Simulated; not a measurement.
# AlP (F-43m): stress along the axis against strain, fitted and tested on a withheld row

The database entry behind the starting cell differs from later determinations by our own check (0.1 to 0.3 % short, probably kX units), so it need not match the best structure at ambient conditions.

System: AlP (F-43m), 1 Al and 1 P in the cell. From the study “AlP (F-43m) under uniaxial strain along [001]”.

Method: DFT LDA, scalar-relativistic, plane waves, PAW; PAW set soft_1. Settings shared by all rows: cutoff 420 eV. The PAW files were made for PBE; the program adapts parts of them to the functional of the run, but their partial waves stay those of PBE, an approximation that was not tested in this session. Only the zone centre was solved, so an instability at another wavevector cannot show here.

Stress is positive in compression; energies are extrapolated to zero smearing, and E0 is that at rest; the edges not held and the atoms are relaxed in each cell.

Results; the value marked ? is withheld:

| strain (%) | stress along the axis (GPa) |
| --- | --- |
| -4 | 3.046 |
| -3 | 2.356 |
| -2 | 1.618 |
| -1 | 0.833 |
| 0 | -0.004 |
| 1 | -0.878 |
| 2 | -1.797 |
| 3 | -2.757 |
| 4 | ? |

**Question.** Choose a law, fit it, and give the withheld stress along the axis (strain = 4 %).

**Law.** Hooke's law makes the stress proportional to the strain at first, and higher-order elasticity bends the line, so a cubic is fitted; stress is positive in compression. In symbols, σ = c0 + c1 x + c2 x² + c3 x³, x in %, with stress along the axis in GPa.

**Fit.** Least squares on 8 rows gives c0 = -0.0016753, c1 = -0.85514, c2 = -0.022037 and c3 = 3.2071e-4.

| strain (%) | computed | fit | computed − fit |
| --- | --- | --- | --- |
| -4 | 3.046 | 3.0458 | 0.0002 |
| -3 | 2.356 | 2.3568 | -0.0008 |
| -2 | 1.618 | 1.6179 | 0.0001 |
| -1 | 0.833 | 0.8311 | 0.0019 |
| 0 | -0.004 | -0.0017 | -0.0023 |
| 1 | -0.878 | -0.8785 | 0.0005 |
| 2 | -1.797 | -1.7975 | 0.0005 |
| 3 | -2.757 | -2.7568 | -0.0002 |

The slope at zero strain gives a Young’s modulus of −100 c1 = 85.5 GPa along [001].

**Prediction.** At strain = 4 % the law predicts -3.7543 GPa. The computed value is -3.756 GPa, 0.0017 below the prediction (under 0.1 % of it). The row lies beyond the fitted rows, so this is an extrapolation. The miss is 1.5 times the rms residual of the fit, 0.0011.

Wall times in the study that this comes from, which may hold more runs than are used here (LDA, AlP, 2 atoms, cutoff 420 eV), all on 4 threads of Arm Neoverse V2, shared host:

| run | k-mesh | runs | wall time |
| --- | --- | --- | --- |
| cell relaxation | 8×8×8 | 1 | 1.4 s |
| cell relaxation | 12×12×12 | 9 | 1.8 to 6.5 s each |
| DFPT phonons | 12×12×12 | 9 | 16 to 50 s each |

[Hosts, paths, dates, database ids (printed as entryN), source tags and the programs' standing remarks are cut or masked in the printed files.]
